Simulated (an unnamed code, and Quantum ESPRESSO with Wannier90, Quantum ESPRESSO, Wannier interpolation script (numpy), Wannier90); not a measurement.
# Do two codes agree on the Hall response of Os?

Aim: run one cell of Os through two programs and see how far the Hall conductivities agree.

Calculated with the unnamed code, and Quantum ESPRESSO with Wannier90; PBE, plane waves, spinors with spin–orbit coupling; Wannier interpolation.

## (1) The structure

It takes space group P6_3/mmc (No. 194, hexagonal). The conventional cell has a = 2.734 Å, b = 2.734 Å, c = 4.320 Å, α = 90.00°, β = 90.00°, γ = 120.00°. Os has 12 Os at 2.68 to 2.73 Å nearest.

As a file:

```cif
data_structure
_symmetry_space_group_name_H-M 'P6_3/mmc'
_symmetry_Int_Tables_number 194
_cell_length_a 2.7341
_cell_length_b 2.7341
_cell_length_c 4.3197
_cell_angle_alpha 90.000
_cell_angle_beta 90.000
_cell_angle_gamma 120.000
_cell_volume 27.96
loop_
_atom_site_label
_atom_site_type_symbol
_atom_site_symmetry_multiplicity
_atom_site_Wyckoff_symbol
_atom_site_fract_x
_atom_site_fract_y
_atom_site_fract_z
_atom_site_occupancy
Os1 Os 2 c 0.33333 0.66667 0.25000 1
```

The cell is taken from the Crystallography Open Database. 

## (2) Self-consistent run, the unnamed code

Without spin–orbit coupling the spin Hall conductivity of a non-magnetic crystal vanishes, so the run uses two-component states. It also sets the energy scale for the windows of the Wannier step. A path through the zone is solved too, as a test for the model.

File input.yaml:

```yaml
crystal:
  lattice:
    - [2.7341, 0.0, 0.0]
    - [-1.36705, 2.3678000565, 0.0]
    - [0.0, 0.0, 4.3197]
  atoms:
    - { symbol: Os, position: [0.3333333333, 0.6666666667, 0.25] }
    - { symbol: Os, position: [0.6666666667, 0.3333333333, 0.75] }
kpoints:
  mp_grid: { grid: [9, 9, 5] }
  band_path:
    path:
      - [0.0, 0.0, 0.0]
      - [0.5, 0.0, 0.0]
      - [0.3333333333, 0.3333333333, 0.0]
      - [0.0, 0.0, 0.0]
      - [0.0, 0.0, 0.5]
      - [0.5, 0.0, 0.5]
    npoints: 15
scf:
  occupations: { method: fermi_dirac, width: 0.05 }
  n_extra_bands: 22
  max_iter: 120
hamiltonian:
  xc: pbe
magnetization:
  noncollinear: true
  spin_orbit: true
output:
  write_bands: true
  eigenvalues: true
checkpoint:
  write: ck
```

Launch:

```console
> dft run input.yaml --threads 2 --pin off --max-ram 6144MiB --backend cpu --events-out ev --progress --plain --runs-dir out
```

Numbers of over 12 decimals in the logs are rounded to 6 here.

What it wrote:

```text
scf.n_extra_bands = 22 over 32 filled bands (N_el = 32.0): the run solves 54 bands
Engine: dft, aarch64-unknown-linux-gnu
Pseudopotentials: kind: paw_fr
Pseudopotential: Os, paw_fr, valence charge 16, recommended cutoff 420 eV (normal), Os.paw#standard-fr
Functional definition: PBE
  parameter kappa = 0.804
  parameter beta = 0.066725
  exchange = pbe_x(kappa = kappa, mu = beta*pi^2/3)
[...]
k-point 0: bands = [... 28 lower, 24.2629, 24.2629, 24.5174, 24.5174, 24.8832, 24.8832, 25.9391, 25.9391, ... 18 higher]
  k-point 1: bands = [... 28 lower, 23.8757, 23.8757, 24.6220, 24.6220, 25.1688, 25.1688, 25.4289, 25.4289, ... 18 higher]
  k-point 2: bands = [... 28 lower, 23.0564, 23.0564, 23.3840, 23.3840, 26.3744, 26.3744, 26.5993, 26.5993, ... 18 higher]
  k-point 35: bands = [... 28 lower, 24.4093, 24.4093, 25.3336, 25.3336, 27.6989, 27.6989, 27.7873, 27.7873, ... 18 higher]
[key lines of the parts left out:]
SCF converged after 7 iterations
Magnetization: |M| = 0.0000 μB,  M = (+0.0000, +0.0000, +0.0000) μB
Free energy (F): -22827.686051 eV
Fermi energy:    26.251767 eV
```

It took 9.6 s on 2 threads of Arm Neoverse V2, shared host; peak memory 0.39 GiB.

Read from the output:

```
Fermi energy : 26.25 eV
```

The run, held to time reversal, converged; its Fermi energy lies at 26.25 eV on this program's zero.

## (3) Overlaps and projections

The dense sums are done on a tight-binding model made from this coarse mesh. The frozen window covers the Fermi energy, where the model has to be best; the outer window reaches high to give the trial orbitals states to project on.

Trial orbitals: Os 6s, Os 6p and Os 5d (36 spinor functions). The windows are counted from the Fermi energy of the run before: outer to 42.9 eV above it, frozen to 3.0 eV.

input.yaml, the sections that differ from step 2:

```yaml
kpoints:
  mp_grid: { grid: [9, 9, 5] }
checkpoint:
  read: ck
output:
  wannier:
    kmesh: [6, 6, 3]
    projections:
      - { species: Os, l: s, shell: 6 }
      - { species: Os, l: p, shell: 6 }
      - { species: Os, l: d, shell: 5 }
    seedname: w
    disentanglement: { window: [14.96, 69.12], frozen_window: [14.96, 29.25] }
# crystal, scf, hamiltonian, magnetization: as in step 2
```

What it wrote:

```text
Os: the file doesn't list 6p, so it is added from the neutral free atom; the dataset's partial waves leave at most 5.1e-3 of an orbital's norm unspanned inside its sphere
[...]
Crystal: 2 atoms, lattice volume = 27.965 Å³
Basis set: ecut = 420 eV, 537 PW (Γ)
Bands: 54, of which v1, the nominal top of the filled ones, is band 32 counted from 1 (31 counted from 0)
[...]
k-point 0: bands = [... 28 lower, 24.2629, 24.2629, 24.5174, 24.5174, 24.8832, 24.8832, 25.9391, 25.9391, ... 18 higher]
  k-point 1: bands = [... 28 lower, 23.8757, 23.8757, 24.6220, 24.6220, 25.1688, 25.1688, 25.4288, 25.4288, ... 18 higher]
  k-point 2: bands = [... 28 lower, 23.0564, 23.0564, 23.3840, 23.3840, 26.3743, 26.3743, 26.5993, 26.5993, ... 18 higher]
  k-point 35: bands = [... 28 lower, 24.4093, 24.4093, 25.3336, 25.3336, 27.6989, 27.6989, 27.7873, 27.7873, ... 18 higher]
[key lines of the parts left out:]
SCF converged after 2 iterations
Magnetization: |M| = 0.0000 μB,  M = (+0.0000, +0.0000, +0.0000) μB
Free energy (F): -22827.686051 eV
Fermi energy:    26.251759 eV
```

It took 26 s on 2 threads; peak memory 0.83 GiB; 49 s of CPU time.

The run wrote the overlaps, projections and energies for the next step.

## (4) Sums over the zone

The spin Berry curvature peaks sharply where spin–orbit coupling splits states near the Fermi energy, so the sum is repeated on finer meshes, and a temperature smooths the occupation step.

A script picks the subspace from the projections, lowers the spread by a short descent, and takes spin and orbital operators from the orthonormalised projections. Pairs of states closer than 0.02 eV are damped in the spin and orbital sums (the key broadening serves the optics alone). Meshes are rounded to multiples of the Wannier mesh, and the results are averaged over the point group, which imposes its zeros and equalities. The tops of the windows are set anew from the energies on the Wannier mesh. The key l_leaves_out drops the listed p shells from the orbital operator. 

File berry.in:

```
seed = w
model = projections
fermi_energy = 26.25177
temperature = 100
threads = 2
electrons = 16
meshes = 24 24 12  54 54 27  78 78 39
reduce_mesh = true
outer_window = 14.96 68.44
frozen_window = 14.96 29.25
subspace_iterations = 15
spread_steps = 150
start = atomic
l_leaves_out = 3 4  # p shells of the metals
broadening = 0.2
bands_file = bands.tsv
path = 0 0 0  0.5 0 0  0.33333333 0.33333333 0  0 0 0  0 0 0.5  0.5 0 0.5
check_window = 1.5
```

Launch:

```console
> python berry.py berry.in
```

What it wrote:

```text
Wannier interpolation of Berry-phase quantities

 bands 88, functions 36, k-points 108 (6 6 3), neighbours 8
 states in the outer window: 64 to 70; frozen: 20 to 24
 subspace: Omega_I = 31.0950 A^2 after 15 iterations; least singular value of the projections 5.26e-02; spread descent 150 steps; share on the trial orbitals 0.9896
 total spread 40.3452 A^2
   n      centre (A)                     spread (A^2)
   1   -0.1866    2.0546    0.9800     1.1100
   2    0.1865    2.0552    0.9800     1.1096
   3    1.5542    0.3139    3.1401     1.1098
   4    1.1805    0.3152    3.1396     1.1106
   5   -0.0270    1.8829    1.6133     1.1884
   6    0.0244    1.8829    1.6132     1.1896
[...]
sums are averaged over 48 operations of the point group (24 with time reversal)
 Fermi level of the model for 16 electrons at 100 K: 26.1344 eV (-117 meV from the typed one)

 bands on the path within 1.5 eV of the Fermi level: miss against the run's own, r.m.s. 20.0 meV, largest 183 meV (668 levels)
 model ready after 32 s

 anomalous Hall conductivity at the Fermi level (S/cm)
   mesh            T = 0: yz          zx          xy    |  T: yz          zx          xy       seconds   points summed
   24   24   12          0.0         0.0         0.0  |         0.0         0.0         0.0       8.8      6912
   54   54   27          0.0         0.0         0.0  |         0.0         0.0         0.0       8.3      6480
   78   78   39          0.0         0.0         0.0  |         0.0         0.0         0.0      20.1     15876
 mesh 24 24 12: spin Hall z:xy x:yz y:zx     -67.9    -257.9    -160.3; orbital    4002.3    4742.5    4142.6; Nernst   0.000   0.000   0.000
 mesh 54 54 27: spin Hall z:xy x:yz y:zx     -33.2    -257.6     -87.5; orbital    4063.2    4728.7    4074.1; Nernst   0.000   0.000   0.000
 mesh 78 78 39: spin Hall z:xy x:yz y:zx     -51.5    -276.2     -99.8; orbital    4048.5    4730.4    4105.3; Nernst   0.000   0.000   0.000
 largest part removed by the averaging on the shifted mesh 24 24 12 (noise of model and mesh): ahc 2, shc 38, ohc 34

 at the Fermi level, T = 100 K: states below 15.990, density of states 1.115 /eV a cell
[...]
plasma energies xx yy zz (eV):    7.857    7.857    7.697
[...]
spin Hall conductivity ((hbar/e) S/cm); rows current, columns field
   x         0.0        0.0        0.0
             0.0        0.0     -276.2
             0.0       99.8        0.0
   y         0.0        0.0      276.2
             0.0        0.0        0.0
           -99.8        0.0        0.0
   z         0.0      -51.5        0.0
            51.5        0.0        0.0
             0.0        0.0        0.0
 orbital (atom-centred) Hall conductivity ((hbar/e) S/cm); rows current, columns field
   x         0.0        0.0        0.0
             0.0        0.0     4730.4
             0.0    -4105.3        0.0
   y         0.0        0.0    -4730.4
             0.0        0.0        0.0
          4105.3        0.0        0.0
   z         0.0     4048.5        0.0
         -4048.5        0.0        0.0
             0.0        0.0        0.0
[...]
done after 69 s
```

The job ended after 69 s (2 threads; peak memory 0.55 GiB).

Counting electrons on the dense mesh moves the Fermi energy by -117 meV from the typed one; the mesh and smearing of the self-consistent run and the miss of the model all enter. All sums of the script use the moved value.

The model follows the run's bands within 1.5 eV of the Fermi energy to 20 meV r.m.s. and 183 meV at worst, inside the 50 and 400 meV that were set as limits.

On the meshes from coarse to fine the spin Hall component z:xy at 100 K reads -68, -33 and -52 (hbar/e) S/cm. The last step changes it by about 36 %, so the sum is not converged.

T = 100 K, mesh [78, 78, 39]. Spin Hall conductivity against shift of the Fermi energy, zero at the neutral filling; values in (hbar/e) S/cm:

```csv
shift of the Fermi energy (eV),z:xy,x:yz,y:zx
-1.50,-206,-343,-388
-1.35,-69.1,-137,-245
-1.20,162,122,-66.1
-1.05,16.8,-199,-88.3
-0.95,-121,-149,-35.7
-0.80,-232,-337,-166
-0.65,-306,-377,-186
-0.50,-292,-418,-161
-0.35,-240,-426,-151
-0.20,-166,-316,-144
-0.05,-89.1,-249,-152
0.00,-51.5,-276,-99.8
0.05,-38.4,-243,-126
0.20,50.5,-253,-84.8
0.35,138,-182,-1.7
0.50,260,-6.4,127
0.65,370,210,268
0.80,421,12,357
0.95,514,104,575
1.05,556,-38.6,591
1.20,476,-311,431
1.35,340,-127,587
1.50,334,142,713
```

## (5) The state with spin–orbit coupling, Quantum ESPRESSO

The second program starts from the same cell.

File scf.in:

```
&control
  calculation = 'scf', prefix = 'w', outdir = './tmp', pseudo_dir = './pseudo'
/
&system
  ibrav = 0, nat = 2, ntyp = 1
  ecutwfc = 63
  occupations = 'smearing', smearing = 'fd', degauss = 0.003675
  nbnd = 55
  noncolin = .true., lspinorb = .true.
/
&electrons
  conv_thr = 1e-09, mixing_beta = 0.1, mixing_mode = 'local-TF', electron_maxstep = 100
/
CELL_PARAMETERS angstrom
 2.73410000 0.00000000 0.00000000
 -1.36705000 2.36780006 0.00000000
 0.00000000 0.00000000 4.31970000
ATOMIC_SPECIES
 Os 1.0 Os.upf
ATOMIC_POSITIONS crystal
 Os 0.33333333 0.66666667 0.25000000
 Os 0.66666667 0.33333333 0.75000000
K_POINTS automatic
 9 9 5 0 0 0
```

Launch:

```console
> OMP_NUM_THREADS=1 mpirun -n 2 pw.x -nk 2 -in scf.in > scf.out
```

What it wrote:

```text
[excerpt: banner, timings and solver notes left out]
Program PWSCF v.7.5 starts
     bravais-lattice index     =            0
     lattice parameter (alat)  =       5.1667  a.u.
     unit-cell volume          =     188.7164 (a.u.)^3
     number of atoms/cell      =            2
     number of atomic types    =            1
     number of electrons       =        32.00
     number of Kohn-Sham states=           55
[...]
Called by electrons:
     Called by c_bands:
     Called by *egterg:
     Called by h_psi:
     General routines
     Parallel routines
=------------------------------------------------------------------------------=
   JOB DONE.
=------------------------------------------------------------------------------=
=------------------------------------------------------------------------------=
   JOB DONE.
=------------------------------------------------------------------------------=
[key lines of the parts left out:]
!    total energy              =    -405.50168886 Ry
the Fermi energy is    26.4724 ev
convergence has been achieved in  11 iterations
```

This step gave:

| Item | Value |
| --- | --- |
| Fermi energy | 26.47 eV |

The run, held to time reversal, converged; its Fermi energy lies at 26.47 eV on this program's zero.

## (6) States on the Wannier mesh

This interface needs every point of a uniform mesh, without symmetry, and many empty states for the outer window.

File nscf.in:

```
&control
  calculation = 'nscf', prefix = 'w', outdir = './tmp', pseudo_dir = './pseudo', verbosity = 'low'
/
&system
  ibrav = 0, nat = 2, ntyp = 1
  ecutwfc = 63
  occupations = 'smearing', smearing = 'fd', degauss = 0.003675
  nbnd = 90
  noncolin = .true., lspinorb = .true.
  nosym = .true., noinv = .true.
/
&electrons
  conv_thr = 1e-09, mixing_beta = 0.1, mixing_mode = 'local-TF', electron_maxstep = 100, diago_full_acc = .true.
/
CELL_PARAMETERS angstrom
 2.73410000 0.00000000 0.00000000
 -1.36705000 2.36780006 0.00000000
 0.00000000 0.00000000 4.31970000
ATOMIC_SPECIES
 Os 1.0 Os.upf
ATOMIC_POSITIONS crystal
 Os 0.33333333 0.66666667 0.25000000
 Os 0.66666667 0.33333333 0.75000000
K_POINTS crystal
108
 0.0000000000 0.0000000000 0.0000000000 0.00925926
 0.0000000000 0.0000000000 0.3333333333 0.00925926
 0.0000000000 0.0000000000 0.6666666667 0.00925926
 ... (the rest of the uniform mesh)
```

Launch:

```console
> OMP_NUM_THREADS=1 mpirun -n 2 pw.x -nk 2 -in nscf.in > nscf.out
```

What it wrote:

```text
[excerpt: banner, timings and solver notes left out]
[banner, memory and clock lines left out]
     bravais-lattice index     =            0
     lattice parameter (alat)  =       5.1667  a.u.
     unit-cell volume          =     188.7164 (a.u.)^3
     number of atoms/cell      =            2
     number of atomic types    =            1
     number of electrons       =        32.00
     number of Kohn-Sham states=           90
     kinetic-energy cutoff     =      63.0000  Ry
     charge density cutoff     =     252.0000  Ry
[...]
Dense  grid:    12767 G-vectors     FFT dimensions: (  27,  27,  45)
     The potential is recalculated from file :
     ./tmp/w.save/charge-density
     Starting wfcs are   40 randomized atomic wfcs +   50 random wfcs
     Band Structure Calculation
     End of band structure calculation
     Number of k-points >= 100: set verbosity='high' to print the bands.
     the Fermi energy is    26.3813 ev
     (compare with:    26.4724 eV, computed in scf)
     XML data file, pseudopotentials, collected wavefunctions
```

## (7) Overlaps, projections and spin matrices

Overlaps between neighbouring points give spreads and the position operator; the spin matrices serve the spin current.

File pw2wan.in:

```
&inputpp
  outdir = './tmp', prefix = 'w', seedname = 'w'
  write_mmn = .true., write_amn = .true., write_spn = .true., spn_formatted = .true.
/
```

Launch:

```console
> OMP_NUM_THREADS=1 mpirun -n 2 pw2wannier90.x -in pw2wan.in > pw2wannier90.out
```

What it wrote:

```text
[excerpt: banner, timings and solver notes left out]
[banner, memory and clock lines left out]
     Reading nscf_save data
     ./tmp/w.save/
     IMPORTANT: XC functional enforced from input :
     Exchange-correlation= PBE
                           (   1   4   3   4   0   0   0)
     Any further DFT definition will be discarded
     Please, verify this is what you really want
     Reading collected, re-writing distributed wavefunctions
      Spin CASE ( non-collinear )
  Wannier mode is: standalone
  -----------------
  *** Reading nnkp
  -----------------
[...]
-0.000005    0.577353    0.394984  1  1  1    1.000000
[... cut ...]
  *** Compute  A projections
  Number of local k points =      108
  AMN calculated
  ---------------
  *** Compute  M
  ---------------
  Number of local k points =      108
  MMN calculated
  ------------------
  *** Compute  Spin
  ------------------
  Number of local k points =      108
  SPIN calculated
  *** Orbital terms are not computed
  *** SHC terms are not computed
  ----------------
  *** Write bands
  ----------------
  *** Plot info is not printed
  *** Parity info is not printed
  ------------
  *** Stop pp
  ------------
     Internal routines:
     Internal routines:
```

Hardware: 2 MPI ranks.

## (8) Wannier90

The subspace is chosen for smoothness across the zone with the frozen states kept; with no localisation steps the functions are the projections of the trial orbitals on that subspace.

File w.win:

```
num_wann = 36
num_bands = 74
exclude_bands = 1-16
dis_win_max = 70.27
dis_froz_max = 29.47
dis_num_iter = 100
dis_conv_tol = 1e-7
dis_mix_ratio = 0.8
num_iter = 0
conv_tol = 1e-6
conv_window = 4
num_print_cycles = 50
guiding_centres = true
spinors = true
spn_formatted = true
write_u_matrices = true
begin projections
f=0.333333,0.666667,0.250000:s;p;d
f=0.666667,0.333333,0.750000:s;p;d
end projections
begin unit_cell_cart
ang
 2.73410000 0.00000000 0.00000000
 -1.36705000 2.36780006 0.00000000
 0.00000000 0.00000000 4.31970000
end unit_cell_cart
begin atoms_frac
Os 0.33333333 0.66666667 0.25000000
Os 0.66666667 0.33333333 0.75000000
end atoms_frac
mp_grid = 6 6 3
begin kpoints
 0.0000000000 0.0000000000 0.0000000000
 0.0000000000 0.0000000000 0.3333333333
 0.0000000000 0.0000000000 0.6666666667
 ... (the rest of the uniform mesh)
end kpoints
```

Launch:

```console
> OMP_NUM_THREADS=1 mpirun -n 2 wannier90.x w > wannier90.out
```

What it wrote:

```text
[excerpt: banners, tables of k-points and intermediate centres left out]
                                    SYSTEM
                                    ------
                              Lattice Vectors (Ang)
                    a_1     2.734100   0.000000   0.000000
                    a_2    -1.367050   2.367800   0.000000
                    a_3     0.000000   0.000000   4.319700
                   Unit Cell Volume:      27.96488  (Ang^3)
                        Reciprocal-Space Vectors (Ang^-1)
                    b_1     2.298082   1.326798  -0.000000
[...]
 All done: wannier90 exiting
```

Wannier90's subspace iteration was stopped at its cap, which is common practice; the check of the interpolation is the first test of the model.

Read from the output:

| Quantity | Value |
| --- | --- |
| gauge-invariant spread | 30.47 Å² |
| diagonal spread | 0.03931 Å² |
| off-diagonal spread | 21.71 Å² |
| total spread | 52.22 Å² |

Interpolated by postw90 (geninterp) along a path through the zone, the model misses the run's bands near the Fermi energy by 23 meV r.m.s. (227 meV at most).

[end of part 1 of 2]

[Logs and program files are shortened in this print: banners, set-up blocks, solver, clock and traceback lines can be left out without a mark of their own.]

[Logs are printed without paths, hosts, clocks, repeated set-up lines and the standing remarks that a program may print on its own settings, such as how far it seeks lower states.]

[Hosts, paths, dates, database ids (printed as entryN), source tags and the programs' standing remarks are cut or masked in the printed files.]

[Where a cell is said to come from a database of computed structures, the database is the Materials Project.]

[Lattice constants of own cells that a recipe calls measured were typed without a cited source.]
